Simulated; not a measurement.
## The interstitial O_i (void) in AlN (P6_3mc) at charge 0

One charge state (0) of a interstitial in AlN (P6_3mc), run in a cell of 72 host atoms with 1 O put in.

Program: an electronic-structure code. Level of theory: plane-wave PAW DFT, r2SCAN; relaxation and single points of a defect supercell. Results are calculated unless marked as measured.

### 1. Starting point

The cell holds 73 atoms: 36 Al, 36 N and 1 O. Its edges and angles: a = 9.320 Å, b = 9.320 Å, c = 9.956 Å, α = 90.0°, β = 90.0°, γ = 120.0°. It derives from AlN (space group P6_3mc). Nearest the centre at fractional (0.667, 0.667, 0.345): O73 at 0.00 Å, Al65 at 2.03 Å, N67 at 2.03 Å, Al41 at 2.03 Å, N43 at 2.03 Å, N35 at 2.03 Å, Al33 at 2.03 Å, Al66 at 2.36 Å.

As a file:

```xyz
73
Lattice="9.3196 0.0000 0.0000 -4.6598 8.0710 0.0000 0.0000 0.0000 9.9565" Properties=species:S:1:pos:R:3 pbc="T T T"
Al    1.5533    0.8968    2.4852
Al    0.0000    1.7936    4.9743
N     1.5533    0.8968    4.3848
N     0.0000    1.7936    1.8957
Al    1.5533    0.8968    7.4634
Al    0.0000    1.7936    9.9525
N     1.5533    0.8968    9.3631
N     0.0000    1.7936    6.8739
Al    0.0000    3.5871    2.4852
Al   -1.5533    4.4839    4.9743
N     0.0000    3.5871    4.3848
N    -1.5533    4.4839    1.8957
Al    0.0000    3.5871    7.4634
Al   -1.5533    4.4839    9.9525
N     0.0000    3.5871    9.3631
N    -1.5533    4.4839    6.8739
Al   -1.5533    6.2774    2.4852
Al   -3.1065    7.1742    4.9743
N    -1.5533    6.2774    4.3848
N    -3.1065    7.1742    1.8957
Al   -1.5533    6.2774    7.4634
Al   -3.1065    7.1742    9.9525
N    -1.5533    6.2774    9.3631
N    -3.1065    7.1742    6.8739
Al    4.6598    0.8968    2.4852
Al    3.1065    1.7936    4.9743
N     4.6598    0.8968    4.3848
N     3.1065    1.7936    1.8957
Al    4.6598    0.8968    7.4634
Al    3.1065    1.7936    9.9525
N     4.6598    0.8968    9.3631
N     3.1065    1.7936    6.8739
Al    3.1065    3.5871    2.4852
Al    1.5533    4.4839    4.9743
N     3.1065    3.5871    4.3848
N     1.5533    4.4839    1.8957
Al    3.1065    3.5871    7.4634
Al    1.5533    4.4839    9.9525
N     3.1065    3.5871    9.3631
N     1.5533    4.4839    6.8739
Al    1.5533    6.2774    2.4852
Al    0.0000    7.1742    4.9743
N     1.5533    6.2774    4.3848
N     0.0000    7.1742    1.8957
Al    1.5533    6.2774    7.4634
Al    0.0000    7.1742    9.9525
N     1.5533    6.2774    9.3631
N     0.0000    7.1742    6.8739
Al    7.7663    0.8968    2.4852
Al    6.2130    1.7936    4.9743
N     7.7663    0.8968    4.3848
N     6.2130    1.7936    1.8957
Al    7.7663    0.8968    7.4634
Al    6.2130    1.7936    9.9525
N     7.7663    0.8968    9.3631
N     6.2130    1.7936    6.8739
Al    6.2130    3.5871    2.4852
Al    4.6598    4.4839    4.9743
N     6.2130    3.5871    4.3848
N     4.6598    4.4839    1.8957
Al    6.2130    3.5871    7.4634
Al    4.6598    4.4839    9.9525
N     6.2130    3.5871    9.3631
N     4.6598    4.4839    6.8739
Al    4.6598    6.2774    2.4852
Al    3.1065    7.1742    4.9743
N     4.6598    6.2774    4.3848
N     3.1065    7.1742    1.8957
Al    4.6598    6.2774    7.4634
Al    3.1065    7.1742    9.9525
N     4.6598    6.2774    9.3631
N     3.1065    7.1742    6.8739
O     3.1065    5.3807    3.4350
```

The host's dielectric constants go in as inputs: (4.49, 4.49, 4.72) for the electrons alone, (8.15, 8.15, 9.65) with the ions, computed on the host (DFPT, PBEsol, on the r2SCAN cell), and a cell off the functional's own equilibrium shifts the ionic part.

The cell's shortest repeat is 9.3 Å.

### 2. Relaxation, r2SCAN

Each atom starts 0.05 Å or so off its site in a random direction: a symmetric start keeps its symmetry, and would miss off-centre moves and Jahn–Teller distortions. Forces are taken at one point at (¼, ¼, ¼).

q0.relax/input.yaml

```yaml
crystal:
  lattice:
    - [9.31956554, 9.0e-08, 0.0]
    - [-4.65978284, 8.07098046, 0.0]
    - [0.0, 0.0, 9.95647772]
  atoms:
    - { symbol: Al, position: [0.22222222, 0.11111111, 0.24960167] }
    - { symbol: Al, position: [0.11111111, 0.22222222, 0.49960167] }
    - { symbol: "N", position: [0.22222222, 0.11111111, 0.44039833] }
    - { symbol: "N", position: [0.11111111, 0.22222222, 0.19039833] }
    - { symbol: Al, position: [0.22222222, 0.11111111, 0.74960167] }
    - { symbol: Al, position: [0.11111111, 0.22222222, 0.99960167] }
    - { symbol: "N", position: [0.22222222, 0.11111111, 0.94039833] }
    - { symbol: "N", position: [0.11111111, 0.22222222, 0.69039833] }
    - { symbol: Al, position: [0.22222222, 0.44444444, 0.24960167] }
    - { symbol: Al, position: [0.11111111, 0.55555556, 0.49960167] }
    - { symbol: "N", position: [0.22222222, 0.44444444, 0.44039833] }
    - { symbol: "N", position: [0.11111111, 0.55555556, 0.19039833] }
    - { symbol: Al, position: [0.22222222, 0.44444444, 0.74960167] }
    - { symbol: Al, position: [0.11111111, 0.55555556, 0.99960167] }
    - { symbol: "N", position: [0.22222222, 0.44444444, 0.94039833] }
    - { symbol: "N", position: [0.11111111, 0.55555556, 0.69039833] }
    - { symbol: Al, position: [0.22222222, 0.77777778, 0.24960167] }
    - { symbol: Al, position: [0.11111111, 0.88888889, 0.49960167] }
    - { symbol: "N", position: [0.22222222, 0.77777778, 0.44039833] }
    - { symbol: "N", position: [0.11111111, 0.88888889, 0.19039833] }
    - { symbol: Al, position: [0.22222222, 0.77777778, 0.74960167] }
    - { symbol: Al, position: [0.11111111, 0.88888889, 0.99960167] }
    - { symbol: "N", position: [0.22222222, 0.77777778, 0.94039833] }
    - { symbol: "N", position: [0.11111111, 0.88888889, 0.69039833] }
    - { symbol: Al, position: [0.55555556, 0.11111111, 0.24960167] }
    - { symbol: Al, position: [0.44444444, 0.22222222, 0.49960167] }
    - { symbol: "N", position: [0.55555556, 0.11111111, 0.44039833] }
    - { symbol: "N", position: [0.44444444, 0.22222222, 0.19039833] }
    - { symbol: Al, position: [0.55555556, 0.11111111, 0.74960167] }
    - { symbol: Al, position: [0.44444444, 0.22222222, 0.99960167] }
    - { symbol: "N", position: [0.55555556, 0.11111111, 0.94039833] }
    - { symbol: "N", position: [0.44444444, 0.22222222, 0.69039833] }
    - { symbol: Al, position: [0.55555556, 0.44444444, 0.24960167] }
    - { symbol: Al, position: [0.44444444, 0.55555556, 0.49960167] }
    - { symbol: "N", position: [0.55555556, 0.44444444, 0.44039833] }
    - { symbol: "N", position: [0.44444444, 0.55555556, 0.19039833] }
    - { symbol: Al, position: [0.55555556, 0.44444444, 0.74960167] }
    - { symbol: Al, position: [0.44444444, 0.55555556, 0.99960167] }
    - { symbol: "N", position: [0.55555556, 0.44444444, 0.94039833] }
    - { symbol: "N", position: [0.44444444, 0.55555556, 0.69039833] }
    - { symbol: Al, position: [0.55555556, 0.77777778, 0.24960167] }
    - { symbol: Al, position: [0.44444444, 0.88888889, 0.49960167] }
    - { symbol: "N", position: [0.55555556, 0.77777778, 0.44039833] }
    - { symbol: "N", position: [0.44444444, 0.88888889, 0.19039833] }
    - { symbol: Al, position: [0.55555556, 0.77777778, 0.74960167] }
    - { symbol: Al, position: [0.44444444, 0.88888889, 0.99960167] }
    - { symbol: "N", position: [0.55555556, 0.77777778, 0.94039833] }
    - { symbol: "N", position: [0.44444444, 0.88888889, 0.69039833] }
    - { symbol: Al, position: [0.88888889, 0.11111111, 0.24960167] }
    - { symbol: Al, position: [0.77777778, 0.22222222, 0.49960167] }
    - { symbol: "N", position: [0.88888889, 0.11111111, 0.44039833] }
    - { symbol: "N", position: [0.77777778, 0.22222222, 0.19039833] }
    - { symbol: Al, position: [0.88888889, 0.11111111, 0.74960167] }
    - { symbol: Al, position: [0.77777778, 0.22222222, 0.99960167] }
    - { symbol: "N", position: [0.88888889, 0.11111111, 0.94039833] }
    - { symbol: "N", position: [0.77777778, 0.22222222, 0.69039833] }
    - { symbol: Al, position: [0.88888889, 0.44444444, 0.24960167] }
    - { symbol: Al, position: [0.77777778, 0.55555556, 0.49960167] }
    - { symbol: "N", position: [0.88888889, 0.44444444, 0.44039833] }
    - { symbol: "N", position: [0.77777778, 0.55555556, 0.19039833] }
    - { symbol: Al, position: [0.88888889, 0.44444444, 0.74960167] }
    - { symbol: Al, position: [0.77777778, 0.55555556, 0.99960167] }
    - { symbol: "N", position: [0.88888889, 0.44444444, 0.94039833] }
    - { symbol: "N", position: [0.77777778, 0.55555556, 0.69039833] }
    - { symbol: Al, position: [0.88888889, 0.77777778, 0.24960167] }
    - { symbol: Al, position: [0.77777778, 0.88888889, 0.49960167] }
    - { symbol: "N", position: [0.88888889, 0.77777778, 0.44039833] }
    - { symbol: "N", position: [0.77777778, 0.88888889, 0.19039833] }
    - { symbol: Al, position: [0.88888889, 0.77777778, 0.74960167] }
    - { symbol: Al, position: [0.77777778, 0.88888889, 0.99960167] }
    - { symbol: "N", position: [0.88888889, 0.77777778, 0.94039833] }
    - { symbol: "N", position: [0.77777778, 0.88888889, 0.69039833] }
    - { symbol: O, position: [0.666667, 0.666667, 0.345] }
  host:
    repeats: [3, 3, 2]
    atoms:
      - { symbol: Al, position: [0.66666667, 0.33333333, 0.49920333] }
      - { symbol: Al, position: [0.33333333, 0.66666667, 0.99920333] }
      - { symbol: "N", position: [0.66666667, 0.33333333, 0.88079667] }
      - { symbol: "N", position: [0.33333333, 0.66666667, 0.38079667] }
basis:
  ecutwfc: 500
  xc_grid: 2
hamiltonian:
  xc: r2scan
  pseudopotentials: { kind: paw, paw: { folder: soft_1 } }
kpoints:
  mp_grid: { grid: [1, 1, 1], shift: [0.25, 0.25, 0.25] }
scf:
  occupations: { method: fixed }
  max_iter: 60
output:
  forces: true
  charged_corrections:
    epsilon: [4.49, 4.49, 4.72]
    static_epsilon: [8.15, 8.15, 9.65]
    defect_position: [0.666667, 0.666667, 0.345]
relax:
  f_tol: 0.02
  max_steps: 80
  random_displacement: { amplitude: 0.05, seed: 1598 }
checkpoint:
  write: "../q0.relax.run"
  compress: false
  write_wavefunctions: true
  write_every: 100000
```

On the command line:

```sh
> dft run input.yaml --threads 4 --pin off --max-ram 7536MiB --backend cpu --events-out ev --progress --plain --runs-dir out
```

Numbers of over 12 decimals in the logs are rounded to 6 here.

The program printed:

```text
[... repeated set-up lines and file paths are left out, and long positions are rounded to six places ...]
Engine: dft, aarch64-unknown-linux-gnu
Pseudopotentials: kind: paw
Pseudopotential: Al, paw, valence charge 3, recommended cutoff 500 eV (meta_gga), soft_1/Al.paw
Pseudopotential: N, paw, valence charge 5, recommended cutoff 500 eV (meta_gga), soft_1/N.paw
Pseudopotential: O, paw, valence charge 6, recommended cutoff 500 eV (meta_gga), soft_1/O.paw
Functional definition: r2SCAN
  parameter k0 = 0.174
  parameter k1 = 0.065
  parameter a1 = 4.9479
  exchange = r2scan_x(k0 = k0, k1 = k1, a1 = a1)
  correlation = r2scan_c
Crystal: 73 atoms, lattice volume = 748.907 Å³
Basis set: ecut = 500 eV, 18913 PW (Γ), exchange–correlation on 144×144×150 points (8 copies of the dense FFT grid, shifted against one another)
Bands: 220, of which v1, the nominal top of the filled ones, is band 147 counted from 1 (146 counted from 0)
Symmetry: 1 space group operations
k-points: 1
Non-local potential: Al, projectors of the file, l = 0: 2, l = 1: 2, l = 2: 1
Non-local potential: N, projectors of the file, l = 0: 2, l = 1: 2, l = 2: 1
Non-local potential: O, projectors of the file, l = 0: 2, l = 1: 2, l = 2: 1
PAW form: soft (Blöchl's): semilocal exchange-correlation on the pseudo side does not see the compensation charge
PAW frozen core: Al, regenerated for the run's functional (the file was generated under x = pbe(κ = 0.804, μ = 0.219515), c = pbe(β = 0.066725))
PAW frozen core: N, regenerated for the run's functional (the file was generated under x = pbe(κ = 0.804, μ = 0.219515), c = pbe(β = 0.066725))
PAW frozen core: O, regenerated for the run's functional (the file was generated under x = pbe(κ = 0.804, μ = 0.219515), c = pbe(β = 0.066725))
PAW one-centre angular grid: Al, 302 points (default); XC on 160 Gauss nodes
PAW one-centre angular grid: N, 302 points (default); XC on 160 Gauss nodes
PAW one-centre angular grid: O, 302 points (default); XC on 160 Gauss nodes
Initial density: superposition of atomic densities (chi_scale 0.1, normalization cell, long waves kept (reshape's long-wave potential 0.40 eV rms))
Initial wavefunctions: pseudopotential atomic-orbital guess
Functional: x = r2scan, c = r2scan; τ floored in thin density (d = 2e-4 eV/Å³)
SCF iter   1: F=—  HF=-34023.118995 eV  |F-HF|=—  |Δ(HF+E_count)|=         —  Δρ=1.40e-1  dr2=1.80e2  dr2_τ=2.01e1  ethr=3.10e-3  ⟨swp⟩=6.0  Hψ=752  notcnv=0  defer=70
preconditioner: auto → Resta (q_TF=auto, 2.335 Å⁻¹)  ε∞=3.3  [insulator: Δε(μ)=0.098 eV  Ē_g=15.204 eV  n_scr=156 (ndim 8)  ℏωp=23.3 eV  f_vac=0.000  ε∞_Penn≈3.3]
SCF iter   2: F=—  HF=-33980.488315 eV  |F-HF|=—  |Δ(HF+E_count)|=    4.26e1  Δρ=5.64e-2  dr2=1.76e1  dr2_τ=4.66e0  ethr=3.10e-3  ⟨swp⟩=4.0  Hψ=386  notcnv=0  defer=69
SCF iter   3: F=—  HF=-33984.828992 eV  |F-HF|=—  |Δ(HF+E_count)|=    4.34e0  Δρ=3.85e-2  dr2=9.34e0  dr2_τ=9.38e-1  ethr=3.10e-3  ⟨swp⟩=3.0  Hψ=380  notcnv=0  defer=69
SCF iter   4: F=—  HF=-33983.911363 eV  |F-HF|=—  |Δ(HF+E_count)|=   9.18e-1  Δρ=2.38e-2  dr2=3.01e0  dr2_τ=3.37e-1  ethr=3.10e-3  ⟨swp⟩=3.0  Hψ=380  notcnv=0  defer=69
SCF iter   5: F=—  HF=-33984.196737 eV  |F-HF|=—  |Δ(HF+E_count)|=   2.85e-1  Δρ=1.94e-2  dr2=2.39e0  dr2_τ=1.75e-1  ethr=1.02e-3  ⟨swp⟩=2.0  Hψ=378  notcnv=0  defer=70
SCF iter   6: F=—  HF=-33984.105609 eV  |F-HF|=—  |Δ(HF+E_count)|=   9.11e-2  Δρ=1.98e-2  dr2=2.54e0  dr2_τ=1.13e-1  ethr=8.14e-4  ⟨swp⟩=2.0  Hψ=154  notcnv=0  defer=69
SCF iter   7: F=—  HF=-33983.964283 eV  |F-HF|=—  |Δ(HF+E_count)|=   1.41e-1  Δρ=9.84e-3  dr2=4.40e-1  dr2_τ=1.21e-2  ethr=8.14e-4  ⟨swp⟩=2.0  Hψ=229  notcnv=0  defer=69
SCF iter   8: F=—  HF=-33983.971502 eV  |F-HF|=—  |Δ(HF+E_count)|=   7.22e-3  Δρ=1.60e-2  dr2=1.26e0  dr2_τ=5.63e-2  ethr=1.50e-4  ⟨swp⟩=3.0  Hψ=301  notcnv=0  defer=71  recentre
SCF iter   9: F=—  HF=-33983.951113 eV  |F-HF|=—  |Δ(HF+E_count)|=   2.04e-2  Δρ=7.08e-3  dr2=2.67e-1  dr2_τ=8.95e-3  ethr=1.50e-4  ⟨swp⟩=2.0  Hψ=152  notcnv=0  defer=70
SCF iter  10: F=—  HF=-33983.944556 eV  |F-HF|=—  |Δ(HF+E_count)|=   6.56e-3  Δρ=4.40e-3  dr2=9.77e-2  dr2_τ=4.80e-3  ethr=9.08e-5  ⟨swp⟩=2.0  Hψ=152  notcnv=0  defer=70
SCF iter  11: F=—  HF=-33983.944372 eV  |F-HF|=—  |Δ(HF+E_count)|=   1.84e-4  Δρ=4.07e-3  dr2=9.01e-2  dr2_τ=5.91e-3  ethr=3.32e-5  ⟨swp⟩=2.0  Hψ=152  notcnv=0  defer=70
SCF iter  12: F=—  HF=-33983.942273 eV  |F-HF|=—  |Δ(HF+E_count)|=   2.10e-3  Δρ=1.85e-3  dr2=1.46e-2  dr2_τ=6.89e-4  ethr=3.06e-5  ⟨swp⟩=2.0  Hψ=152  notcnv=0  defer=69
SCF iter  13: F=—  HF=-33983.941909 eV  |F-HF|=—  |Δ(HF+E_count)|=   3.64e-4  Δρ=6.44e-4  dr2=1.09e-3  dr2_τ=1.28e-4  ethr=4.95e-6  ⟨swp⟩=2.0  Hψ=152  notcnv=0  defer=69
SCF iter  14: F=—  HF=-33983.941298 eV  |F-HF|=—  |Δ(HF+E_count)|=   6.11e-4  Δρ=6.20e-4  dr2=1.64e-3  dr2_τ=7.02e-5  ethr=3.69e-7  ⟨swp⟩=2.0  Hψ=367  notcnv=0  defer=69
SCF iter  15: F=—  HF=-33983.941239 eV  |F-HF|=—  |Δ(HF+E_count)|=   5.94e-5  Δρ=3.29e-4  dr2=4.60e-4  dr2_τ=9.77e-6  ethr=3.69e-7  ⟨swp⟩=1.0  Hψ=151  notcnv=0  defer=69
SCF iter  16: F=—  HF=-33983.941219 eV  |F-HF|=—  |Δ(HF+E_count)|=   2.00e-5  Δρ=5.96e-5  dr2=1.65e-5  dr2_τ=1.85e-6  ethr=1.56e-7  ⟨swp⟩=2.0  Hψ=298  notcnv=0  defer=69
[...]
relax step  10: F+E_penalty+E_count = -33990.72697969 eV  Δ(F+E_penalty+E_count) = -3.076e-1 eV  max|allowed force component| = 3.616e-1 eV/Å  Δτ_max = 0.2000 Å  (6 SCF iters, dr2 threshold 1.00e-4 eV, accepted)
relax step  11: F+E_penalty+E_count = -33990.81427654 eV  Δ(F+E_penalty+E_count) = -8.730e-2 eV  max|allowed force component| = 4.335e-1 eV/Å  Δτ_max = 0.2000 Å  (6 SCF iters, dr2 threshold 1.48e-5 eV, accepted)
relax step  12: F+E_penalty+E_count = -33990.94380481 eV  Δ(F+E_penalty+E_count) = -1.295e-1 eV  max|allowed force component| = 4.857e-1 eV/Å  Δτ_max = 0.2000 Å  (6 SCF iters, dr2 threshold 2.12e-5 eV, accepted)
relax step  13: F+E_penalty+E_count = -33990.95427091 eV  Δ(F+E_penalty+E_count) = -1.047e-2 eV  max|allowed force component| = 3.911e-1 eV/Å  Δτ_max = 0.1378 Å  (6 SCF iters, dr2 threshold 1.00e-4 eV, accepted)
relax step  14: F+E_penalty+E_count = -33990.97447253 eV  Δ(F+E_penalty+E_count) = -2.020e-2 eV  max|allowed force component| = 1.645e-1 eV/Å  Δτ_max = 0.0431 Å  (4 SCF iters, dr2 threshold 9.92e-5 eV, accepted)
relax step  15: F+E_penalty+E_count = -33990.97639921 eV  Δ(F+E_penalty+E_count) = -1.927e-3 eV  max|allowed force component| = 5.447e-2 eV/Å  Δτ_max = 0.0144 Å  (5 SCF iters, dr2 threshold 4.78e-6 eV, accepted)
relax step  16: F+E_penalty+E_count = -33990.97627091 eV  Δ(F+E_penalty+E_count) = +1.283e-4 eV  max|allowed force component| = 8.417e-2 eV/Å  Δτ_max = 0.0052 Å  (6 SCF iters, rejected (line search))
relax step  17: F+E_penalty+E_count = -33990.97639954 eV  Δ(F+E_penalty+E_count) = -3.347e-7 eV  max|allowed force component| = 5.470e-2 eV/Å  Δτ_max = 0.0000 Å  (6 SCF iters, accepted)
relax step  18: F+E_penalty+E_count = -33990.97627073 eV  Δ(F+E_penalty+E_count) = +1.288e-4 eV  max|allowed force component| = 8.474e-2 eV/Å  Δτ_max = 0.0052 Å  (6 SCF iters, rejected (line search))
[...]
relax step  19: F+E_penalty+E_count = -33990.97674737 eV  Δ(F+E_penalty+E_count) = -3.478e-4 eV  max|allowed force component| = 1.262e-2 eV/Å  Δτ_max = 0.0023 Å  (5 SCF iters, accepted)
NSCF: frozen V_eff on 1 k-points
the band table was solved once a step of the walk had ended and its energy, with any forces and stress, was formed, with the checks that follow a solve (1168 applications of the Hamiltonian). They found nothing against the state; [...]
iter 1 solved again at ethr=2.59e-11 eV; its pass at ethr=3.10e-3 eV (dr2=7.61e-8 eV) is discarded
SCF iter   1: F=—  HF=-33990.976747 eV  |F-HF|=—  |Δ(HF+E_count)|=         —  Δρ=3.29e-6  dr2=7.61e-8  dr2_τ=1.40e-8  ethr=2.59e-11  ⟨swp⟩=1.0  Hψ=610  notcnv=0
SCF iter   2: F=-33990.976747 eV  HF=-33990.976747 eV  |F-HF|=4.14e-9  |Δ(HF+E_count)|=   6.28e-9  Δρ=1.43e-6  dr2=1.50e-8  dr2_τ=1.44e-9  ethr=2.59e-11  ⟨swp⟩=3.0  Hψ=518  notcnv=0
SCF 20 converged in 2 iterations: F = -33990.976747 eV  dr2 = 1.50e-8
NSCF: frozen V_eff on 1 k-points
the band table was solved once a step of the walk had ended and its energy, with any forces and stress, was formed, with the checks that follow a solve (794 applications of the Hamiltonian). They found nothing against the state; [...]
SCF converged after 2 iterations
Free energy (F): -33990.976747 eV
Harris-Foulkes:  -33990.976747 eV  (|F-HF|=4.14e-9)
Internal energy: -33990.976747 eV  (E = F + TS)
E sigma→0 (E₀):  -33990.976747 eV
Fermi energy:    7.169793 eV
--- Per-component energies (eV) ---
  E_band       = 416.697892
  E_kinetic    = 5867.076022
  E_local      = -8057.764020  (includes V_loc(G=0)·N_el)
  E_nonlocal   = 1625.240738
  E_hartree    = 3017.794479
  E_xc         = -3543.006894
  E_vxc        = -4353.864000  (∫ρ·V_xc dr)
  E_paw        = -21946.082345  (= ΣΔE_a)
  E_vpaw       = -932.963247  (= ΣTr[D̂ρ^β])
  E_aug_tail   = 0.000627  (compensation charges beyond the density's cutoff)
  E_vtau       = 233.382523  (kinetic-family band-sum trace: ∫τ·v_τ [+ j·A + Jᵃ·Aᵃ] dr)
  E_ewald      = -10950.975189
  E_core_change = -3.260166  (= ΣΔE_core)
  E_smearing   = -0.000000  (= −TS)
  E_closure    = 0.000000  (closes the sum)
  Σ components = -33990.976747   (vs F -33990.976747, Δ=0.00e0)
--- Forces (eV/Å), atoms counted from 1 ---
  atom   1  Al    -0.00039010     0.00009172     0.00060153
  atom   2  Al    -0.00183498    -0.00000248     0.00038480
  [... 30 atoms left out ...]
  atom  33  Al    -0.00047461     0.00106666     0.00101290
  [... 1 atom left out ...]
  atom  35  N      0.00002667     0.00014539    -0.00086576
  [... 5 atoms left out ...]
  atom  41  Al     0.00381225     0.00254265     0.01113774
  [... 1 atom left out ...]
  atom  43  N     -0.00441493    -0.00193567    -0.00113186
  [... 16 atoms left out ...]
  atom  60  N      0.00068516    -0.00062769     0.00074968
  [... 4 atoms left out ...]
  atom  65  Al    -0.00250059     0.00124604     0.00034695
  atom  66  Al    -0.00019372     0.00072300    -0.00039859
  atom  67  N      0.00241348    -0.00065169    -0.00111405
  atom  68  N      0.00072253     0.00011376    -0.00045501
  [... 4 atoms left out ...]
  atom  73  O     -0.00500390    -0.00163693    -0.01240881
  max |Σ_I F_I| component: 1.78e-2 eV/Å
--- Band table (eV) ---
  k-point 0: bands = ["-14.4745", "-8.6609", "-8.3789", "-8.3594", [... 212 left out ...] "17.9901", "18.0224", "18.4074", "18.4880"]
--- Relaxed structure (19 steps of the walk, 17 accepted, 0 SCFs on fresh bases) ---
  F+E_penalty+E_count = -33990.97674737 eV   max|allowed force component| = 1.262e-2 eV/Å
  atoms:
    - { symbol: Al, position: [0.223670, 0.109348, 0.249443] }
    - { symbol: Al, position: [0.111240, 0.219220, 0.498781] }
    [... 30 atoms left out ...]
    - { symbol: Al, position: [0.556180, 0.444461, 0.249081] }
    [... 1 atom left out ...]
    - { symbol: N, position: [0.554886, 0.443931, 0.440552] }
    [... 5 atoms left out ...]
    - { symbol: Al, position: [0.563899, 0.779179, 0.201987] }
    [... 1 atom left out ...]
    - { symbol: N, position: [0.537204, 0.766688, 0.494109] }
    [... 16 atoms left out ...]
    - { symbol: N, position: [0.778972, 0.554311, 0.190781] }
    [... 4 atoms left out ...]
    - { symbol: Al, position: [0.890030, 0.778044, 0.248495] }
    - { symbol: Al, position: [0.782027, 0.888547, 0.503994] }
    - { symbol: N, position: [0.891286, 0.776758, 0.441106] }
    - { symbol: N, position: [0.793996, 0.894357, 0.171167] }
    [... 4 atoms left out ...]
    - { symbol: O, position: [0.630435, 0.810906, 0.367730] }
```

Elapsed: 4.4 min, on 4 threads of Arm Neoverse V1, shared host; peak memory 1.6 GiB.

[end of part 1 of 2]

[Logs are printed without paths, hosts, clocks, repeated set-up lines and the standing remarks that a program may print on its own settings, such as how far it seeks lower states.]

[Hosts, paths, dates, database ids (printed as entryN), source tags and the programs' standing remarks are cut or masked in the printed files.]

[A defect's name tells the site on which it was built; relaxed atoms can leave that site.]

[For some hosts the program warned that the k-mesh of the response run may be too coarse for force constants and the static dielectric constant; such warnings are not shown here.]
